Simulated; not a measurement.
# Phonon-limited resistivity of MoPRu (Pnma)

How good a conductor is MoPRu (Pnma) when only phonons scatter, and how much computing does the answer need?

Calculated with an electronic-structure code; DFT PBEsol, scalar-relativistic, plane waves, PAW; PAW set soft_1.

## Step 1: Set-up

The structure is orthorhombic, space group Pnma (No. 62). Conventional cell: a = 6.035 Å, b = 3.853 Å, c = 6.944 Å, α = 90.00°, β = 90.00°, γ = 90.00°. Nearest to Mo lie 5 P at 2.44 to 2.76 Å. P has 4 Ru at 2.29 to 2.40 Å and 5 Mo at 2.44 to 2.76 Å nearest. Nearest to Ru lie 4 P at 2.29 to 2.40 Å. Farther neighbours are not listed.

## Step 2: Relaxation

The structure is brought to rest under this functional.

Contents of input.yaml:

```yaml
crystal:
  lattice:
    - [6.03503, 0.0, 0.0]
    - [0.0, 3.85311, 0.0]
    - [0.0, 0.0, 6.94355]
  atoms:
    - { symbol: Mo, position: [0.0262, 0.25, 0.8295] }
    - { symbol: Mo, position: [0.4738, 0.75, 0.3295] }
    - { symbol: Mo, position: [0.5262, 0.25, 0.6705] }
    - { symbol: Mo, position: [0.9738, 0.75, 0.1705] }
    - { symbol: P, position: [0.7567, 0.25, 0.3823] }
    - { symbol: P, position: [0.7433, 0.75, 0.8823] }
    - { symbol: P, position: [0.2567, 0.25, 0.1177] }
    - { symbol: P, position: [0.2433, 0.75, 0.6177] }
    - { symbol: Ru, position: [0.1418, 0.25, 0.4325] }
    - { symbol: Ru, position: [0.3582, 0.75, 0.9325] }
    - { symbol: Ru, position: [0.6418, 0.25, 0.0675] }
    - { symbol: Ru, position: [0.8582, 0.75, 0.5675] }
kpoints:
  mp_grid: { grid: [4, 6, 4] }
hamiltonian:
  xc: pbesol
  pseudopotentials: { kind: paw, paw: { folder: soft_1 }, xc_functional: pbe }
scf:
  occupations: { method: gaussian, width: 0.1 }
output:
  forces: true
  stress: true
  eigenvalues: true
relax:
  adjacent_minimum: "off"
  f_tol: 0.005
  max_steps: 80
  cell: { stress_tol: 0.05 }
```

Run with:

```bash
$ dft run input.yaml --threads 8 --pin off --max-ram 20480MiB --backend cpu --events-out ev --progress --plain --runs-dir out
```

Numbers of over 12 decimals in the logs are rounded to 6 here.

What it wrote:

```text
Engine: dft, aarch64-unknown-linux-gnu
Pseudopotentials: kind: paw
Pseudopotential: Mo, paw, valence charge 14, recommended cutoff 420 eV (normal), soft_1/Mo.paw
Pseudopotential: P, paw, valence charge 5, recommended cutoff 420 eV (normal), soft_1/P.paw
Pseudopotential: Ru, paw, valence charge 16, recommended cutoff 420 eV (normal), soft_1/Ru.paw
Functional definition: PBEsol
  exchange = pbesol_x
  correlation = pbesol_c
Crystal: 12 atoms, lattice volume = 161.463 Å³
Basis set: ecut = 420 eV, 3171 PW (Γ), exchange–correlation on 90×54×96 points (8 copies of the dense FFT grid, shifted against one another)
Bands: 84, of which v1, the nominal top of the filled ones, is band 70 counted from 1 (69 counted from 0)
Symmetry: 8 space group operations
Space group: Pnma (ITA 62), of the structure as read, at distance tolerance 5.4e-5 Å
k-points: 36 of 96
Non-local potential: Mo, projectors of the file, l = 0: 3, l = 1: 2, l = 2: 2, l = 3: 1
Non-local potential: P, projectors of the file, l = 0: 2, l = 1: 2, l = 2: 1
Non-local potential: Ru, projectors of the file, l = 0: 3, l = 1: 2, l = 2: 2, l = 3: 1
PAW form: soft (Blöchl's): semilocal exchange-correlation on the pseudo side does not see the compensation charge
PAW frozen core: Mo, regenerated for the run's functional, and the local potential with it (the file was generated under x = pbe(κ = 0.804, μ = 0.219515), c = pbe(β = 0.066725))
PAW frozen core: P, regenerated for the run's functional, and the local potential with it (the file was generated under x = pbe(κ = 0.804, μ = 0.219515), c = pbe(β = 0.066725))
PAW frozen core: Ru, regenerated for the run's functional, and the local potential with it (the file was generated under x = pbe(κ = 0.804, μ = 0.219515), c = pbe(β = 0.066725))
PAW one-centre angular grid: Mo, 590 points (default); XC on 64 Gauss nodes
PAW one-centre angular grid: P, 110 points (default); XC on 64 Gauss nodes
PAW one-centre angular grid: Ru, 590 points (default); XC on 64 Gauss nodes
Initial density: superposition of atomic densities (chi_scale 0.1, normalization cell, long waves kept (reshape's long-wave potential 0.00 eV rms))
Initial wavefunctions: pseudopotential atomic-orbital guess
Functional: x = pbesol(κ = 0.804, μ = 0.123457), c = pbesol(β = 0.046)
SCF iter   1: F=—  HF=-45830.418883 eV  |F-HF|=—  |Δ(HF+E_count)|=         —  Δρ=1.05e-1  dr2=2.30e1  ethr=3.10e-3  ⟨swp⟩=5.8  Hψ=11271  notcnv=0
preconditioner: auto → Kerker (q_TF=auto, 2.664 Å⁻¹)  [metal: Δε(μ)=0.009 eV  Ē_g=6.878 eV  σ=0.100 eV  W_gap=0.05  n_scr=54 (ndim 8)  ℏωp=25.5 eV  f_vac=0.000  D(μ)=12.19/eV (n_scr^D=138)]
SCF iter   2: F=—  HF=-45824.989990 eV  |F-HF|=—  |Δ(HF+E_count)|=    5.43e0  Δρ=4.98e-2  dr2=5.19e0  ethr=3.10e-3  ⟨swp⟩=3.1  Hψ=5873  notcnv=0  defer=189
SCF iter   3: F=—  HF=-45823.623009 eV  |F-HF|=—  |Δ(HF+E_count)|=    1.37e0  Δρ=9.69e-3  dr2=9.69e-2  ethr=3.10e-3  ⟨swp⟩=2.3  Hψ=4398  notcnv=0  defer=189
SCF iter   4: F=—  HF=-45823.613553 eV  |F-HF|=—  |Δ(HF+E_count)|=   9.46e-3  Δρ=1.76e-3  dr2=5.92e-3  ethr=6.92e-5  ⟨swp⟩=2.2  Hψ=5330  notcnv=0  defer=173
SCF iter   5: F=—  HF=-45823.612635 eV  |F-HF|=—  |Δ(HF+E_count)|=   9.18e-4  Δρ=3.38e-4  dr2=2.34e-4  ethr=4.23e-6  ⟨swp⟩=2.2  Hψ=3942  notcnv=0  defer=173
SCF iter   6: F=—  HF=-45823.612607 eV  |F-HF|=—  |Δ(HF+E_count)|=   2.82e-5  Δρ=5.16e-5  dr2=3.93e-6  ethr=1.67e-7  ⟨swp⟩=2.5  Hψ=4626  notcnv=0  defer=173
SCF iter   7: F=—  HF=-45823.612624 eV  |F-HF|=—  |Δ(HF+E_count)|=   1.67e-5  Δρ=1.24e-5  dr2=3.13e-7  ethr=2.81e-9  ⟨swp⟩=2.4  Hψ=4824  notcnv=0  defer=173
SCF iter   8: F=-45823.612624 eV  HF=-45823.612624 eV  |F-HF|=1.30e-8  |Δ(HF+E_count)|=   8.36e-8  Δρ=2.79e-6  dr2=1.75e-8  ethr=7.14e-11  ⟨swp⟩=11.4  Hψ=12799  notcnv=0
SCF 1 converged in 8 iterations: F = -45823.612624 eV  dr2 = 1.75e-8
  greatest PAW one-centre occupation: 1.000 electrons in one spin orbital (limit 2), on the Ru atom at site 11 (counted from 0), in its partial waves of l = 0
relax step   1: F+E_penalty+E_count = -45823.61262364 eV  Δ(F+E_penalty+E_count) = +0.000e0 eV  max|allowed force component| = 1.522e-1 eV/Å  Δτ_max = 0.0000 Å  P = -4.267 GPa  Ω = 161.463 Å³  (8 SCF iters, dr2 threshold 1.00e-7 eV, accepted)
Crystal: 12 atoms, lattice volume = 157.814 Å³
Basis set: ecut = 420 eV, 3081 PW (Γ), exchange–correlation on 90×54×96 points (8 copies of the dense FFT grid, shifted against one another)
Initial density: handed on by an earlier stage of this run
Initial wavefunctions: those handed on with the density
iter 1 solved again at ethr=2.12e-5 eV; its pass at ethr=3.10e-3 eV (dr2=2.97e-2 eV) is discarded
SCF iter   1: F=—  HF=-45823.647090 eV  |F-HF|=—  |Δ(HF+E_count)|=         —  Δρ=3.48e-3  dr2=2.83e-2  ethr=2.12e-5  ⟨swp⟩=1.0  Hψ=13025  notcnv=0
preconditioner: auto → Kerker (q_TF=auto, 2.674 Å⁻¹)  [metal: Δε(μ)=0.031 eV  Ē_g=6.354 eV  σ=0.100 eV  W_gap=0.18  n_scr=54 (ndim 8)  ℏωp=25.8 eV  f_vac=0.000  D(μ)=10.51/eV (n_scr^D=112)]
SCF iter   2: F=—  HF=-45823.643641 eV  |F-HF|=—  |Δ(HF+E_count)|=   3.45e-3  Δρ=1.71e-3  dr2=6.29e-3  ethr=2.02e-5  ⟨swp⟩=1.0  Hψ=3025  notcnv=0
SCF iter   3: F=—  HF=-45823.642565 eV  |F-HF|=—  |Δ(HF+E_count)|=   1.08e-3  Δρ=2.81e-4  dr2=1.65e-4  ethr=4.49e-6  ⟨swp⟩=2.2  Hψ=4182  notcnv=0
SCF iter   4: F=—  HF=-45823.642551 eV  |F-HF|=—  |Δ(HF+E_count)|=   1.41e-5  Δρ=4.93e-5  dr2=4.24e-6  ethr=1.18e-7  ⟨swp⟩=2.0  Hψ=4387  notcnv=0
iter 5 did not close the SCF: its close was put off for the readings that it lacked (scf_convergence_deferred on its scf_iter line)
SCF iter   5: F=-45823.642550 eV  HF=-45823.642550 eV  |F-HF|=2.13e-7  |Δ(HF+E_count)|=   1.04e-6  Δρ=9.94e-6  dr2=2.77e-7  ethr=3.03e-9  ⟨swp⟩=2.0  Hψ=4393  notcnv=0
SCF iter   6: F=-45823.642550 eV  HF=-45823.642550 eV  |F-HF|=2.37e-9  |Δ(HF+E_count)|=   5.20e-8  Δρ=1.71e-6  dr2=4.53e-9  ethr=1.98e-10  ⟨swp⟩=2.2  Hψ=9081  notcnv=0
SCF 2 converged in 6 iterations: F = -45823.642550 eV  dr2 = 4.53e-9
relax step   2: F+E_penalty+E_count = -45823.64255025 eV  Δ(F+E_penalty+E_count) = -2.993e-2 eV  max|allowed force component| = 1.433e-1 eV/Å  Δτ_max = 0.0103 Å  P = +2.360 GPa  Ω = 157.814 Å³  energy of the carried Pulay correction = +2.633e-3 eV  (6 SCF iters, dr2 threshold 1.20e-6 eV, accepted)
Crystal: 12 atoms, lattice volume = 159.072 Å³
Basis set: ecut = 420 eV, 3105 PW (Γ), exchange–correlation on 90×54×96 points (8 copies of the dense FFT grid, shifted against one another)
iter 1 solved again at ethr=1.79e-6 eV; its pass at ethr=3.10e-3 eV (dr2=2.51e-3 eV) is discarded
[...]
relax step   5: F+E_penalty+E_count = -45823.65788777 eV  Δ(F+E_penalty+E_count) = -6.733e-4 eV  max|allowed force component| = 1.526e-2 eV/Å  Δτ_max = 0.0027 Å  P = +0.009 GPa  Ω = 159.132 Å³  energy of the carried Pulay correction = +1.675e-3 eV  (6 SCF iters, dr2 threshold 2.41e-7 eV, accepted)
[...]
relax step   6: F+E_penalty+E_count = -45823.65795079 eV  Δ(F+E_penalty+E_count) = -6.302e-5 eV  max|allowed force component| = 4.313e-3 eV/Å  Δτ_max = 0.0010 Å  P = +0.000 GPa  Ω = 159.136 Å³  energy of the carried Pulay correction = +1.672e-3 eV  (6 SCF iters, dr2 threshold 1.46e-8 eV, accepted)
Basis set: ecut = 420 eV, 3109 PW (Γ), exchange–correlation on 80×54×96 points (8 copies of the dense FFT grid, shifted against one another)
Initial wavefunctions: pseudopotential atomic-orbital guess (no wavefunctions were taken with the density)
iter 1 solved again at ethr=2.49e-7 eV; its pass at ethr=3.10e-3 eV (dr2=3.49e-4 eV) is discarded
SCF iter   1: F=—  HF=-45823.656276 eV  |F-HF|=—  |Δ(HF+E_count)|=         —  Δρ=2.77e-5  dr2=1.35e-7  ethr=2.49e-7  ⟨swp⟩=3.0  Hψ=18272  notcnv=0
eigensolver tolerance schedule: the retry pair's looser diagonalisation over-reported the residual by 2589.38 of it (diagonalisation noise at 0.26 of the residual, at the tolerance the schedule requests for it); recorded, not acted on — ethr = c·dr2/N_el stays at c = 1.0e-1
SCF iter   2: F=—  HF=-45823.656319 eV  |F-HF|=—  |Δ(HF+E_count)|=   4.30e-5  Δρ=1.44e-5  dr2=3.56e-8  ethr=9.62e-11  ⟨swp⟩=2.2  Hψ=5584  notcnv=0
SCF iter   3: F=—  HF=-45823.656319 eV  |F-HF|=—  |Δ(HF+E_count)|=   8.34e-8  Δρ=1.19e-6  dr2=4.95e-10  ethr=2.54e-11  ⟨swp⟩=2.8  Hψ=5600  notcnv=0
iter 4 did not close the SCF: its close was put off for the readings that it lacked (scf_convergence_deferred on its scf_iter line)
SCF iter   4: F=-45823.656319 eV  HF=-45823.656319 eV  |F-HF|=5.09e-11  |Δ(HF+E_count)|=  4.29e-10  Δρ=2.61e-7  dr2=8.54e-11  ethr=1.00e-12  ⟨swp⟩=1.0  Hψ=3024  notcnv=0
iter 5 did not close the SCF: its close was put off for the readings that it lacked (scf_convergence_deferred on its scf_iter line)
SCF iter   5: F=-45823.656319 eV  HF=-45823.656319 eV  |F-HF|=7.28e-12  |Δ(HF+E_count)|=  2.18e-11  Δρ=5.06e-8  dr2=8.22e-12  ethr=1.00e-12  ⟨swp⟩=1.0  Hψ=3024  notcnv=0
iter 6 did not close the SCF: its close was put off for the readings that it lacked (scf_convergence_deferred on its scf_iter line)
SCF iter   6: F=-45823.656319 eV  HF=-45823.656319 eV  |F-HF|=1.46e-11  |Δ(HF+E_count)|=  7.28e-12  Δρ=1.18e-8  dr2=1.35e-13  ethr=1.00e-12  ⟨swp⟩=1.0  Hψ=3024  notcnv=0
iter 7 did not close the SCF: its close was put off for the readings that it lacked (scf_convergence_deferred on its scf_iter line)
SCF iter   7: F=-45823.656319 eV  HF=-45823.656319 eV  |F-HF|=7.28e-12  |Δ(HF+E_count)|=    0.00e0  Δρ=2.94e-9  dr2=7.76e-15  ethr=1.00e-12  ⟨swp⟩=1.0  Hψ=3024  notcnv=0
SCF iter   8: F=-45823.656319 eV  HF=-45823.656319 eV  |F-HF|=7.28e-12  |Δ(HF+E_count)|=  7.28e-12  Δρ=4.49e-10  dr2=2.60e-16  ethr=1.00e-12  ⟨swp⟩=1.1  Hψ=6280  notcnv=0
SCF 7 converged in 8 iterations: F = -45823.656319 eV  dr2 = 2.60e-16
relax step   7: F+E_penalty+E_count = -45823.65631871 eV  Δ(F+E_penalty+E_count) = +1.632e-3 eV  max|allowed force component| = 4.363e-3 eV/Å  Δτ_max = 0.0000 Å  P = -0.007 GPa  Ω = 159.136 Å³  stress off target by 2.26e-2 GPa  SCF on the basis re-selected at this cell (its energy is not comparable with the rows above)  (8 SCF iters)
basis re-selected at this cell: Δ(F+E_penalty+E_count) = +1.632e-3 eV, ΔP = -0.007 GPa vs the last step (what re-selecting the basis moved, of the pressure what is left beyond the Pulay correction that the steps carried, after the strain that the cell walked since its last selection, with what the two solves' SCF thresholds leave and, on support functions, any second-order correction that the steps lacked; it is no measure of the basis error at this ecutwfc). The dense FFT grid was sized anew with the basis: this SCF ran on 40×27×48 points, the steps before it on 45×27×48, so part of this shift can come from that change (see relax.cell in the input reference). [rest of the remark cut]
SCF converged after 8 iterations
Free energy (F): -45823.656319 eV
Harris-Foulkes:  -45823.656319 eV  (|F-HF|=7.28e-12)
Internal energy: -45823.603051 eV  (E = F + TS)
E sigma→0 (E₀):  -45823.629685 eV
Entropy (-TS):   -0.053267 eV (-4.439 meV/atom)
Fermi energy:    20.395374 eV
--- Per-component energies (eV) ---
  E_band       = -409.263073
  E_kinetic    = 3850.565888
  E_local      = -9510.456754  (includes V_loc(G=0)·N_el)
  E_nonlocal   = 2390.139871
  E_hartree    = 3345.667686
  E_xc         = -1683.129291
  E_vxc        = -2002.127006  (∫ρ·V_xc dr)
  E_paw        = -28555.462959  (= ΣΔE_a)
  E_vpaw       = -1828.723144  (= ΣTr[D̂ρ^β])
  E_aug_tail   = 0.002700  (compensation charges beyond the density's cutoff)
  E_ewald      = -15662.964963
  E_core_change = 2.034771  (= ΣΔE_core)
  E_smearing   = -0.053267  (= −TS)
  E_closure    = 0.000000  (closes the sum)
  Σ components = -45823.656319   (vs F -45823.656319, Δ=0.00e0)
--- Forces (eV/Å), atoms counted from 1 ---
  atom   1  Mo     0.00143458     0.00000000    -0.00259661
  atom   2  Mo    -0.00143458     0.00000000    -0.00259661
  atom   3  Mo     0.00143458     0.00000000     0.00259661
  atom   4  Mo    -0.00143458     0.00000000     0.00259661
  atom   5  P      0.00178599     0.00000000     0.00436321
  atom   6  P     -0.00178599     0.00000000     0.00436321
  atom   7  P      0.00178599     0.00000000    -0.00436321
  atom   8  P     -0.00178599     0.00000000    -0.00436321
  atom   9  Ru    -0.00065834     0.00000000     0.00383863
  atom  10  Ru     0.00065834     0.00000000     0.00383863
  atom  11  Ru    -0.00065834    -0.00000000    -0.00383863
  atom  12  Ru     0.00065834    -0.00000000    -0.00383863
  max |Σ_I F_I| component: 4.34e-19 eV/Å
--- Stress (GPa, compression-positive) ---
       -0.022182       0.000000       0.000000
        0.000000      -0.020147       0.000000
        0.000000       0.000000       0.022632
  P = ⅓ Tr σ = -0.0066 GPa (-0.066 kbar)
--- Band table (eV; the first three rows and the last of 36) ---
  k-point 0: bands = [... 66 lower, 19.8105, 19.9602, 20.0459, 20.4141, 21.0757, 21.1827, 21.2705, 21.5213, ... 10 higher]
  k-point 1: bands = [... 66 lower, 19.8033, 20.1602, 20.5111, 20.6173, 20.7168, 21.2019, 21.2025, 21.2786, ... 10 higher]
  k-point 2: bands = [... 66 lower, 19.8685, 19.8685, 20.5431, 20.5431, 21.1398, 21.1398, 21.4421, 21.4421, ... 10 higher]
  k-point 35: bands = [... 66 lower, 19.6869, 19.6869, 20.2505, 20.2505, 20.2505, 20.2505, 21.7235, 21.7235, ... 10 higher]
--- Relaxed structure (6 steps of the walk, 6 accepted, 1 SCFs on fresh bases) ---
  F+E_penalty+E_count = -45823.65631871 eV   max|allowed force component| = 4.363e-3 eV/Å   (the final SCF, on the basis selected at the relaxed cell)
  cell:  # Å, volume = 159.1360 Å³
    - [5.964584, 0.0, 0.0]
    - [0.0, 3.860257, 0.0]
    - [0.0, 0.0, 6.911495]
  atoms:
    - { symbol: Mo, position: [0.024994, 0.25, 0.829136] }
    - { symbol: Mo, position: [0.475006, 0.750000, 0.329136] }
    - { symbol: Mo, position: [0.524994, 0.25, 0.670864] }
    - { symbol: Mo, position: [0.975006, 0.750000, 0.170864] }
    - { symbol: P, position: [0.754300, 0.25, 0.383774] }
    - { symbol: P, position: [0.745700, 0.750000, 0.883774] }
    - { symbol: P, position: [0.254300, 0.25, 0.116226] }
    - { symbol: P, position: [0.245700, 0.750000, 0.616226] }
    - { symbol: Ru, position: [0.140529, 0.25, 0.431745] }
    - { symbol: Ru, position: [0.359471, 0.750000, 0.931745] }
    - { symbol: Ru, position: [0.640529, 0.25, 0.068255] }
    - { symbol: Ru, position: [0.859471, 0.750000, 0.568255] }
```

Wall time 25 s (8 threads of Arm Neoverse V2, shared host); peak memory 1.1 GiB; 3.2 min of CPU time.

Relaxation path:

| step | energy less that of the first step (eV) | largest force component (eV/Å) | pressure (GPa) | volume (Å³) |
| --- | --- | --- | --- | --- |
| 1 | 0.0000 | 0.1522 | -4.27 | 161.46 |
| 2 | -0.0299 | 0.1433 | 2.36 | 157.81 |
| 3 | -0.0427 | 0.0468 | 0.06 | 159.07 |
| 4 | -0.0446 | 0.0621 | 0.07 | 159.14 |
| 5 | -0.0453 | 0.0153 | 0.01 | 159.13 |
| 6 | -0.0453 | 0.0043 | 0.00 | 159.14 |
| 7* | -0.0437 | 0.0044 | -0.01 | 159.14 |

Relaxation steps marked * repeat the geometry before them on a plane-wave basis chosen anew for their cell, so energy and pressure can jump there.

Forces are held to the 8 operations that the run works with; a distortion that breaks them can't arise in this run.

```csv
"conventional cell, symmetrised",before,after,change
a (Å),6.035,5.965,-1.2 %
b (Å),3.853,3.860,+0.2 %
c (Å),6.944,6.911,-0.5 %
volume (Å³/atom),13.46,13.26,-1.4 %
```

The atoms that moved most (Å, as changes of fractional coordinates times the final cell):

```
atom      dx     dy      dz  length
  P6   0.014  0.000   0.010   0.018
  P8   0.014  0.000  -0.010   0.018
  P5  -0.014  0.000   0.010   0.018
  P7  -0.014  0.000  -0.010   0.018
 Ru9  -0.008  0.000  -0.005   0.009
Ru11  -0.008  0.000   0.005   0.009
Ru10   0.008  0.000  -0.005   0.009
Ru12   0.008  0.000   0.005   0.009
```

Numbers from this step:

```
pressure          : -0.006566 GPa
volume per atom   : 13.26 Å³/atom
metallic on mesh  : yes
gap on the k-mesh : 0 eV
```

The largest force is now 0.0044 eV/Å and the largest stress component 0.023 GPa.

## Step 3: Relaxing tightly for phonons

Phonons are second derivatives about the minimum, so the remaining forces must be small: the thresholds are tightened.

Contents of input.yaml:

```yaml
crystal:
  lattice:
    - [5.9645843961, 0.0, 0.0]
    - [0.0, 3.8602571651, 0.0]
    - [0.0, 0.0, 6.9114949809]
  atoms:
    - { symbol: Mo, position: [0.0249944843, 0.25, 0.8291361788] }
    - { symbol: Mo, position: [0.4750055157, 0.75, 0.3291361788] }
    - { symbol: Mo, position: [0.5249944843, 0.25, 0.6708638212] }
    - { symbol: Mo, position: [0.9750055157, 0.75, 0.1708638212] }
    - { symbol: P, position: [0.7542995098, 0.25, 0.3837740082] }
    - { symbol: P, position: [0.7457004902, 0.75, 0.8837740082] }
    - { symbol: P, position: [0.2542995098, 0.25, 0.1162259918] }
    - { symbol: P, position: [0.2457004902, 0.75, 0.6162259918] }
    - { symbol: Ru, position: [0.1405291369, 0.25, 0.4317449264] }
    - { symbol: Ru, position: [0.3594708631, 0.75, 0.9317449264] }
    - { symbol: Ru, position: [0.6405291369, 0.25, 0.0682550736] }
    - { symbol: Ru, position: [0.8594708631, 0.75, 0.5682550736] }
kpoints:
  mp_grid: { grid: [5, 8, 4] }
hamiltonian:
  xc: pbesol
  pseudopotentials: { kind: paw, paw: { folder: soft_1 }, xc_functional: pbe }
scf:
  occupations: { method: methfessel_paxton, width: 0.2 }
output:
  forces: true
  stress: true
  eigenvalues: true
relax:
  adjacent_minimum: "off"
  f_tol: 0.001
  max_steps: 60
  cell: { stress_tol: 0.01 }
```

What it wrote:

```text
[the first part of the log is left out]
  atom  10  Ru    -0.00021698     0.00000000    -0.00000329
  atom  11  Ru     0.00021698    -0.00000000     0.00000329
  atom  12  Ru    -0.00021698     0.00000000     0.00000329
  max |Σ_I F_I| component: 8.24e-18 eV/Å
--- Stress (GPa, compression-positive) ---
        0.004127      -0.000000       0.000000
       -0.000000      -0.004996       0.000000
        0.000000       0.000000       0.005065
  P = ⅓ Tr σ = 0.0014 GPa (0.014 kbar)
[...]
- { symbol: Mo, position: [0.474472, 0.75, 0.329549] }
    - { symbol: Mo, position: [0.525528, 0.25, 0.670451] }
    - { symbol: Mo, position: [0.974472, 0.75, 0.170451] }
    - { symbol: P, position: [0.754946, 0.25, 0.383341] }
    - { symbol: P, position: [0.745054, 0.75, 0.883341] }
    - { symbol: P, position: [0.254946, 0.25, 0.116659] }
    - { symbol: P, position: [0.245054, 0.75, 0.616659] }
    - { symbol: Ru, position: [0.140864, 0.25, 0.431943] }
    - { symbol: Ru, position: [0.359136, 0.75, 0.931943] }
    - { symbol: Ru, position: [0.640864, 0.25, 0.068057] }
    - { symbol: Ru, position: [0.859136, 0.75, 0.568057] }
```

Elapsed: 29 s, on 8 threads; peak memory 1.1 GiB.

The steps of the relaxation:

```csv
step,energy less that of the first step (eV),largest force component (eV/Å),pressure (GPa),volume (Å³)
1,0.0000,0.0244,-0.09,159.14
2,-0.0006,0.0226,0.04,159.05
3,-0.0010,0.0134,0.01,159.07
4,-0.0010,0.0202,-0.06,159.09
5,-0.0012,0.0023,0.03,159.06
6,-0.0011,0.0020,-0.02,159.08
7,-0.0011,0.0003,0.00,159.07
8,-0.0011,0.0003,0.00,159.07
```

The log counts 1 steps on a newly chosen plane-wave basis, not all of them marked here; energy and pressure can jump at such steps.

```csv
"conventional cell, symmetrised",before,after,change
a (Å),5.965,5.973,+0.1 %
b (Å),3.860,3.851,-0.2 %
c (Å),6.911,6.916,+0.1 %
volume (Å³/atom),13.26,13.26,-0.0 %
```

Numbers from this step:

- pressure: 0.001399 GPa

The largest force is now 2.9e-4 eV/Å and the largest stress component 0.0051 GPa, small enough for phonons.

[end of part 1 of 3]

[Logs are printed without paths, hosts, clocks, repeated set-up lines and the standing remarks that a program may print on its own settings, such as how far it seeks lower states.]

[Hosts, paths, dates, database ids (printed as entryN), source tags and the programs' standing remarks are cut or masked in the printed files.]
